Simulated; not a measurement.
## MnB: parallel and opposed starts

A self-consistent run ends on one state, which hangs on the start. Several orders of MnB are therefore started and their energies compared.

Calculated with an electronic-structure code; PBEsol; plane-wave spin-polarised DFT, collinear, default PAW files, self-consistent single point.

### 1. The starting structure

The structure is orthorhombic, space group Pnma (No. 62). Conventional cell: a = 5.563 Å, b = 2.977 Å, c = 4.147 Å, α = 90.00°, β = 90.00°, γ = 90.00°. Nearest to Mn lie 7 B at 2.19 to 2.25 Å. Nearest to B lie 2 B at 1.80 Å and 7 Mn at 2.19 to 2.25 Å. Farther neighbours are not listed.

### 2. Start 1: ferro ++++

The first start has every moment pointing the same way.

Contents of input.yaml:

```yaml
crystal:
  lattice:
    - [5.563182, 0.0, 0.0]
    - [0.0, 2.97685, 0.0]
    - [0.0, 0.0, 4.147243]
  atoms:
    - { symbol: Mn, position: [0.17588, 0.25, 0.12083], spin: 3.5 }
    - { symbol: Mn, position: [0.32412, 0.75, 0.62083], spin: 3.5 }
    - { symbol: Mn, position: [0.67588, 0.25, 0.37917], spin: 3.5 }
    - { symbol: Mn, position: [0.82412, 0.75, 0.87917], spin: 3.5 }
    - { symbol: B, position: [0.0341, 0.25, 0.6128] }
    - { symbol: B, position: [0.4659, 0.75, 0.1128] }
    - { symbol: B, position: [0.5341, 0.25, 0.8872] }
    - { symbol: B, position: [0.9659, 0.75, 0.3872] }
magnetization:
  spin_polarized: true
kpoints:
  mp_grid: { grid: [6, 12, 8] }
hamiltonian:
  xc: pbesol
scf:
  occupations: { method: fermi_dirac, width: 0.05 }
  lower_state_search: "off"
checkpoint:
  write: ground.run
  compress: false
  write_wavefunctions: false
  write_every: 100000
```

Run with:

```sh
$ dft run input.yaml --threads 4 --pin off --max-ram 15360MiB --backend cpu --events-out ev --progress --plain --runs-dir out
```

Numbers of over 12 decimals in the logs are rounded to 6 here.

The program printed:

```text
Engine: dft, aarch64-unknown-linux-gnu
Pseudopotentials: kind: paw
Pseudopotential: Mn, paw, valence charge 15, recommended cutoff 420 eV (normal), Mn.paw
Pseudopotential: B, paw, valence charge 3, recommended cutoff 420 eV (normal), B.paw
Functional definition: PBEsol
  exchange = pbesol_x
  correlation = pbesol_c
Crystal: 8 atoms, lattice volume = 68.681 Å³
Basis set: ecut = 420 eV, 1351 PW (Γ)
Bands: 52, of which v1, the nominal top of the filled ones, is band 36 counted from 1 (35 counted from 0)
Symmetry: 8 space group operations
Space group: Pnma (ITA 62), of the structure as read, at distance tolerance 4.1e-5 Å
Magnetic group: BNS 62.441 (UNI 539), of the structure as read, at distance tolerance 4.1e-5 Å
k-points: 140 of 576
Non-local potential: Mn, projectors of the file, l = 0: 3, l = 1: 2, l = 2: 3, l = 3: 1
Non-local potential: B, projectors of the file, l = 0: 2, l = 1: 2, l = 2: 1
PAW form: soft (Blöchl's): semilocal exchange-correlation on the pseudo side does not see the compensation charge
PAW frozen core: Mn, regenerated for the run's functional, and the local potential with it (the file was generated under x = pbe(κ = 0.804, μ = 0.219515), c = pbe(β = 0.066725))
PAW frozen core: B, regenerated for the run's functional, and the local potential with it (the file was generated under x = pbe(κ = 0.804, μ = 0.219515), c = pbe(β = 0.066725))
PAW one-centre angular grid: Mn, 590 points (default); XC on 64 Gauss nodes
PAW one-centre angular grid: B, 110 points (default); XC on 64 Gauss nodes
Initial density: superposition of atomic densities (chi_scale 0.1, normalization cell)
Starting moments: Σ|m| = 14 μB on 4 of 8 sites
Initial wavefunctions: pseudopotential atomic-orbital guess
Functional: x = pbesol(κ = 0.804, μ = 0.123457), c = pbesol(β = 0.046)
SCF iter   1: F=—  HF=-16091.005304 eV  |F-HF|=—  |Δ(HF+E_count)|=         —  Δρ=1.43e-1 (↑1.43e-1 ↓4.99e-2)  dr2=1.24e1  dr2_m=4.69e0  M=8.644 μB ∫|m|=9.634 μB  β_m=0.30  ethr=3.10e-3  ⟨swp⟩=6.0  Hψ=50468  notcnv=0  defer=29
preconditioner: auto → Kerker (q_TF=auto, 2.750 Å⁻¹)  [metal: Δε(μ)=0.015 eV  Ē_g=8.710 eV  σ=0.050 eV  W_gap=0.08  n_scr=24 (ndim 8)  ℏωp=28.3 eV  f_vac=0.000  D(μ)=1.97/eV (n_scr^D=12)]
spin=Collinear: Kerker preconditioning applied to the charge; magnetization (m = ρ↑ − ρ↓) channel mixes plain (no charge-response kernel on spin).
SCF iter   2: F=—  HF=-16089.073576 eV  |F-HF|=—  |Δ(HF+E_count)|=    1.93e0  Δρ=8.45e-2 (↑8.45e-2 ↓6.74e-2)  dr2=1.41e0  dr2_m=3.47e0  M=8.813 μB ∫|m|=10.042 μB  β_m=0.30  ethr=3.10e-3  ⟨swp⟩=3.7  Hψ=30727  notcnv=0  defer=1267
Mixer restart at iter 2: flushing history
spin-set hold released at iteration 2 (the charge has settled, or the pull on large starting moments outlasts its swing): the magnetisation degrees of freedom join the quasi-Newton model from the next iteration; the mixer history was flushed
SCF iter   3: F=—  HF=-16089.296954 eV  |F-HF|=—  |Δ(HF+E_count)|=   2.23e-1  Δρ=5.86e-2 (↑5.86e-2 ↓5.70e-2)  dr2=4.35e-1  dr2_m=2.03e0  M=8.578 μB ∫|m|=9.798 μB  β_m=0.65  ethr=1.96e-3  ⟨swp⟩=1.6  Hψ=17202  notcnv=0  defer=1268
SCF iter   4: F=—  HF=-16089.926430 eV  |F-HF|=—  |Δ(HF+E_count)|=   6.29e-1  Δρ=3.01e-2 (↑3.01e-2 ↓4.94e-3)  dr2=4.08e-1  dr2_m=1.71e-1  M=7.816 μB ∫|m|=8.813 μB  β_m=0.59  ethr=6.05e-4  ⟨swp⟩=3.0  Hψ=29874  notcnv=0  defer=1277
SCF iter   5: F=—  HF=-16089.860730 eV  |F-HF|=—  |Δ(HF+E_count)|=   6.57e-2  Δρ=7.30e-3 (↑1.68e-3 ↓7.30e-3)  dr2=4.52e-2  dr2_m=8.69e-3  M=7.645 μB ∫|m|=8.605 μB  β_m=0.72  ethr=5.67e-4  ⟨swp⟩=3.6  Hψ=27719  notcnv=0  defer=1312
SCF iter   6: F=—  HF=-16089.858158 eV  |F-HF|=—  |Δ(HF+E_count)|=   2.57e-3  Δρ=2.66e-3 (↑2.66e-3 ↓9.45e-4)  dr2=4.51e-3  dr2_m=8.01e-4  M=7.569 μB ∫|m|=8.430 μB  β_m=0.86  ethr=6.28e-5  ⟨swp⟩=2.0  Hψ=21189  notcnv=0  defer=1326
SCF iter   7: F=—  HF=-16089.859025 eV  |F-HF|=—  |Δ(HF+E_count)|=   8.67e-4  Δρ=1.62e-3 (↑1.62e-3 ↓5.40e-4)  dr2=2.30e-3  dr2_m=2.04e-4  M=7.565 μB ∫|m|=8.407 μB  β_m=0.93  ethr=6.27e-6  ⟨swp⟩=1.9  Hψ=16154  notcnv=0  defer=1326
SCF iter   8: F=—  HF=-16089.858719 eV  |F-HF|=—  |Δ(HF+E_count)|=   3.06e-4  Δρ=1.05e-4 (↑1.05e-4 ↓7.70e-5)  dr2=3.97e-6  dr2_m=2.82e-6  M=7.562 μB ∫|m|=8.397 μB  β_m=0.88  ethr=3.20e-6  ⟨swp⟩=2.3  Hψ=19124  notcnv=0  defer=1326
SCF iter   9: F=—  HF=-16089.858722 eV  |F-HF|=—  |Δ(HF+E_count)|=   3.40e-6  Δρ=4.31e-5 (↑3.98e-5 ↓4.31e-5)  dr2=4.02e-6  dr2_m=5.21e-8  M=7.561 μB ∫|m|=8.395 μB  β_m=0.94  ethr=5.51e-9  ⟨swp⟩=2.3  Hψ=23731  notcnv=0  defer=1326
SCF iter  10: F=-16089.858722 eV  HF=-16089.858722 eV  |F-HF|=4.04e-8  |Δ(HF+E_count)|=   4.20e-7  Δρ=6.45e-6 (↑3.91e-6 ↓6.45e-6)  dr2=6.51e-8  dr2_m=4.69e-9  M=7.561 μB ∫|m|=8.394 μB  ethr=1.39e-10  ⟨swp⟩=2.2  Hψ=39906  notcnv=0
SCF 1 converged in 10 iterations: F = -16089.858722 eV  dr2 = 6.51e-8
  greatest PAW one-centre occupation: 1.001 electrons in one spin orbital (limit 2), on the Mn atom at site 3 (counted from 0), in its partial waves of l = 1
SCF converged after 10 iterations
Magnetization: 7.5611 μB (39.7805 up, 32.2195 down)
Absolute magnetization: 8.3940 μB (∫|ρ↑−ρ↓|, with the PAW one-centre terms)
Spin contamination: 0.1301 ħ² per cell (⟨S²⟩ above its minimum at these occupations)
Per-site moments (μB) at R_I (Å): [(1.860124, 0.902331), (1.860124, 0.902331), (1.860124, 0.902331), (1.860124, 0.902331), (-0.063235, 0.741897), (-0.063235, 0.741897), (-0.063235, 0.741897), (-0.063235, 0.741897)]
Free energy (F): -16089.858722 eV
Harris-Foulkes:  -16089.858722 eV  (|F-HF|=4.04e-8)
Internal energy: -16089.826866 eV  (E = F + TS)
E sigma→0 (E₀):  -16089.842794 eV
Entropy (-TS):   -0.031856 eV (-3.982 meV/atom)
Fermi energy:    16.979924 eV
--- Per-component energies (eV) ---
  E_band       = -709.136877
  E_kinetic    = 1427.134873
  E_local      = -7413.862128  (includes V_loc(G=0)·N_el)
  E_nonlocal   = 1006.336507
  E_hartree    = 3103.683311
  E_xc         = -587.934114
  E_vxc        = -744.107404  (∫ρ·V_xc dr)
  E_paw        = -5377.420066  (= ΣΔE_a)
  E_vpaw       = -1191.988933  (= ΣTr[D̂ρ^β])
  E_aug_tail   = -0.000053  (compensation charges beyond the density's cutoff)
  E_ewald      = -8248.502641
  E_core_change = 0.737445  (= ΣΔE_core)
  E_smearing   = -0.031856  (= −TS)
  E_closure    = 0.000000  (closes the sum)
  Σ components = -16089.858722   (vs F -16089.858722, Δ=0.00e0)
```

Run time: 14 s. Hardware: 4 threads of Arm Neoverse V2, shared host; peak memory 0.85 GiB; 52 s of CPU time.

Reading the cycles: dr2 is the Hartree energy of the density residual (eV), the measure of convergence; HF is the Harris–Foulkes estimate of the energy, which meets the free energy F at convergence.

Site moment by atom:

| atom | site moment (μB) |
| --- | --- |
| Mn1 | 1.86 |
| Mn2 | 1.86 |
| Mn3 | 1.86 |
| Mn4 | 1.86 |
| B5 | -0.06 |
| B6 | -0.06 |
| B7 | -0.06 |
| B8 | -0.06 |

The run ends ferromagnetic, with moments up to 1.86 μB.

### 3. Run 2 (antiferro +−+−)

Opposed moments come next; the k mesh has the same density, so that energies compare.

input.yaml, the sections that differ from step 2:

```yaml
crystal:
  lattice:
    - [5.563182, 0.0, 0.0]
    - [0.0, 2.97685, 0.0]
    - [0.0, 0.0, 4.147243]
  atoms:
    - { symbol: Mn, position: [0.17588, 0.25, 0.12083], spin: 3.5 }
    - { symbol: Mn, position: [0.32412, 0.75, 0.62083], spin: -3.5 }
    - { symbol: Mn, position: [0.67588, 0.25, 0.37917], spin: 3.5 }
    - { symbol: Mn, position: [0.82412, 0.75, 0.87917], spin: -3.5 }
    - { symbol: B, position: [0.0341, 0.25, 0.6128] }
    - { symbol: B, position: [0.4659, 0.75, 0.1128] }
    - { symbol: B, position: [0.5341, 0.25, 0.8872] }
    - { symbol: B, position: [0.9659, 0.75, 0.3872] }
# magnetization, kpoints, hamiltonian, scf, checkpoint: as in step 2
```

The program printed:

```text
[...]
Crystal: 8 atoms, lattice volume = 68.681 Å³
Basis set: ecut = 420 eV, 1351 PW (Γ)
Bands: 52, of which v1, the nominal top of the filled ones, is band 36 counted from 1 (35 counted from 0)
Symmetry: 4 space group operations
[...]
k-points: 140 of 576 (time reversal used)
[...]
Starting moments: Σ|m| = 14 μB on 4 of 8 sites
Starting magnetic order: antiferromagnet; an inversion exchanges its spin sublattices: spin-degenerate at every k-point
[...]
SCF iter   1: F=—  HF=-16090.808707 eV  |F-HF|=—  |Δ(HF+E_count)|=         —  Δρ=9.70e-2 (↑9.70e-2 ↓9.70e-2)  dr2=1.39e1  dr2_m=3.16e0  M=0.000 μB ∫|m|=10.344 μB  β_m=0.30  ethr=3.10e-3  ⟨swp⟩=6.0  Hψ=52073  notcnv=0  defer=136
[...]
SCF iter  14: F=-16089.155669 eV  HF=-16089.155669 eV  |F-HF|=3.73e-9  |Δ(HF+E_count)|=   5.49e-9  Δρ=1.81e-6 (↑8.47e-7 ↓1.81e-6)  dr2=3.87e-9  dr2_m=3.18e-10  M=-0.000 μB ∫|m|=6.555 μB  ethr=1.39e-10  ⟨swp⟩=2.0  Hψ=25734  notcnv=0
SCF 1 converged in 14 iterations: F = -16089.155669 eV  dr2 = 3.87e-9
[...]
SCF converged after 14 iterations
Magnetization: -0.0002 μB (35.9999 up, 36.0001 down)
Absolute magnetization: 6.5574 μB (∫|ρ↑−ρ↓|, with the PAW one-centre terms)
[...]
Per-site moments (μB) at R_I (Å): [(1.454736, 0.902331), (-1.454828, 0.902331), (1.454736, 0.902331), (-1.454828, 0.902331), (0.00845525, 0.741897), (-0.0084522, 0.741897), (0.00845525, 0.741897), (-0.0084522, 0.741897)]
Free energy (F): -16089.155669 eV
[...]
Internal energy: -16089.092990 eV  (E = F + TS)
E sigma→0 (E₀):  -16089.124329 eV
Entropy (-TS):   -0.062679 eV (-7.835 meV/atom)
Fermi energy:    17.017910 eV
[...]
```

It took 27 s on 4 threads; peak memory 0.89 GiB; 1.8 min of CPU time.

Site moment by atom:

| atom | site moment (μB) |
| --- | --- |
| Mn1 | 1.45 |
| Mn2 | -1.45 |
| Mn3 | 1.45 |
| Mn4 | -1.45 |
| B5 | 0.01 |
| B6 | -0.01 |
| B7 | 0.01 |
| B8 | -0.01 |

The run ends antiferromagnetic, with moments up to 1.45 μB, 87.9 meV an atom above the first run in free energy.

### 4. Run 3 (antiferro ++−−)

The density is converged from the given moments; the state reached depends on that start.

input.yaml, as its differences from that of step 3:

```diff
@@ -7,4 +7,4 @@
     - { symbol: Mn, position: [0.17588, 0.25, 0.12083], spin: 3.5 }
-    - { symbol: Mn, position: [0.32412, 0.75, 0.62083], spin: -3.5 }
-    - { symbol: Mn, position: [0.67588, 0.25, 0.37917], spin: 3.5 }
+    - { symbol: Mn, position: [0.32412, 0.75, 0.62083], spin: 3.5 }
+    - { symbol: Mn, position: [0.67588, 0.25, 0.37917], spin: -3.5 }
     - { symbol: Mn, position: [0.82412, 0.75, 0.87917], spin: -3.5 }
```

The program printed:

```text
[...]
Crystal: 8 atoms, lattice volume = 68.681 Å³
Basis set: ecut = 420 eV, 1351 PW (Γ)
Bands: 52, of which v1, the nominal top of the filled ones, is band 36 counted from 1 (35 counted from 0)
Symmetry: 4 space group operations
[...]
k-points: 140 of 576 (time reversal used)
[...]
Starting moments: Σ|m| = 14 μB on 4 of 8 sites
[...]
Per-site moments (μB) at R_I (Å): [(1.392957, 0.902331), (1.392957, 0.902331), (-1.391393, 0.902331), (-1.391393, 0.902331), (-0.015017, 0.741897), (-0.015017, 0.741897), (0.014983, 0.741897), (0.014983, 0.741897)]
Free energy (F): -16089.230155 eV
[...]
Internal energy: -16089.158317 eV  (E = F + TS)
E sigma→0 (E₀):  -16089.194236 eV
Entropy (-TS):   -0.071838 eV (-8.980 meV/atom)
Fermi energy:    17.063989 eV
[...]
[key lines of the parts left out:]
SCF converged after 14 iterations
Magnetization: 0.0033 μB (36.0016 up, 35.9984 down)
```

Elapsed: 28 s, on 4 threads; peak memory 0.88 GiB.

Site moment by atom:

| atom | site moment (μB) |
| --- | --- |
| Mn1 | 1.39 |
| Mn2 | 1.39 |
| Mn3 | -1.39 |
| Mn4 | -1.39 |
| B5 | -0.02 |
| B6 | -0.02 |
| B7 | 0.01 |
| B8 | 0.01 |

The run ends antiferromagnetic, with moments up to 1.39 μB, 78.6 meV an atom above the first run in free energy.

### 5. Run 4 (antiferro q=(0,0,1/2) +−+−−+−+)

Wavevectors q are in fractions of the reciprocal vectors of the first cell as typed.

The cell is doubled to 16 atoms to hold this order.

Contents of input.yaml:

```yaml
crystal:
  lattice:
    - [5.563182, 0.0, 0.0]
    - [0.0, 2.97685, 0.0]
    - [0.0, 0.0, 8.294486]
  atoms:
    - { symbol: Mn, position: [0.17588, 0.25, 0.060415], spin: 3.5 }
    - { symbol: Mn, position: [0.17588, 0.25, 0.560415], spin: -3.5 }
    - { symbol: Mn, position: [0.32412, 0.75, 0.310415], spin: 3.5 }
    - { symbol: Mn, position: [0.32412, 0.75, 0.810415], spin: -3.5 }
    - { symbol: Mn, position: [0.67588, 0.25, 0.189585], spin: -3.5 }
    - { symbol: Mn, position: [0.67588, 0.25, 0.689585], spin: 3.5 }
    - { symbol: Mn, position: [0.82412, 0.75, 0.439585], spin: -3.5 }
    - { symbol: Mn, position: [0.82412, 0.75, 0.939585], spin: 3.5 }
    - { symbol: B, position: [0.0341, 0.25, 0.3064] }
    - { symbol: B, position: [0.0341, 0.25, 0.8064] }
    - { symbol: B, position: [0.4659, 0.75, 0.0564] }
    - { symbol: B, position: [0.4659, 0.75, 0.5564] }
    - { symbol: B, position: [0.5341, 0.25, 0.4436] }
    - { symbol: B, position: [0.5341, 0.25, 0.9436] }
    - { symbol: B, position: [0.9659, 0.75, 0.1936] }
    - { symbol: B, position: [0.9659, 0.75, 0.6936] }
magnetization:
  spin_polarized: true
kpoints:
  mp_grid: { grid: [6, 12, 4] }
hamiltonian:
  xc: pbesol
scf:
  occupations: { method: fermi_dirac, width: 0.05 }
  lower_state_search: "off"
checkpoint:
  write: ground.run
  compress: false
  write_wavefunctions: false
  write_every: 100000
```

The program printed:

```text
[...]
Crystal: 16 atoms, lattice volume = 137.363 Å³
Basis set: ecut = 420 eV, 2693 PW (Γ)
Bands: 104, of which v1, the nominal top of the filled ones, is band 72 counted from 1 (71 counted from 0)
Symmetry: 4 space group operations
[...]
k-points: 98 of 288
[...]
Starting moments: Σ|m| = 28 μB on 8 of 16 sites
[...]
k-point 0 ↑: bands = [... 68 lower, 16.3283, 16.7228, 16.7262, 16.7405, 16.9535, 16.9688, 17.1174, 17.4736, ... 28 higher]
  k-point 1 ↑: bands = [... 68 lower, 16.5341, 16.5705, 16.5872, 16.6658, 16.8038, 17.0588, 17.2206, 17.4018, ... 28 higher]
  k-point 2 ↑: bands = [... 68 lower, 16.4231, 16.4722, 16.5264, 16.8020, 16.8699, 16.8821, 17.2721, 17.3335, ... 28 higher]
  k-point 97 ↓: bands = [... 68 lower, 16.6802, 16.6802, 16.8535, 16.8535, 17.7114, 17.7114, 17.8972, 17.8972, ... 28 higher]
[key lines of the parts left out:]
SCF converged after 49 iterations
Magnetization: 0.0000 μB (72.0000 up, 72.0000 down)
Free energy (F): -32178.967031 eV
Fermi energy:    17.016169 eV
```

It took 4.4 min on 4 threads; peak memory 4.3 GiB.

The run ends antiferromagnetic, with moments up to 1.67 μB; some typed moments turned over, 46.9 meV an atom above the first run in free energy.

(Continued in part 2 of 2.)

[Logs and program files are shortened in this print: banners, set-up blocks, solver, clock and traceback lines can be left out without a mark of their own.]

[Logs are printed without paths, hosts, clocks, repeated set-up lines and the standing remarks that a program may print on its own settings, such as how far it seeks lower states.]

[Hosts, paths, dates, database ids (printed as entryN), source tags and the programs' standing remarks are cut or masked in the printed files.]

[Where a cell is said to come from a database of computed structures, the database is the Materials Project.]
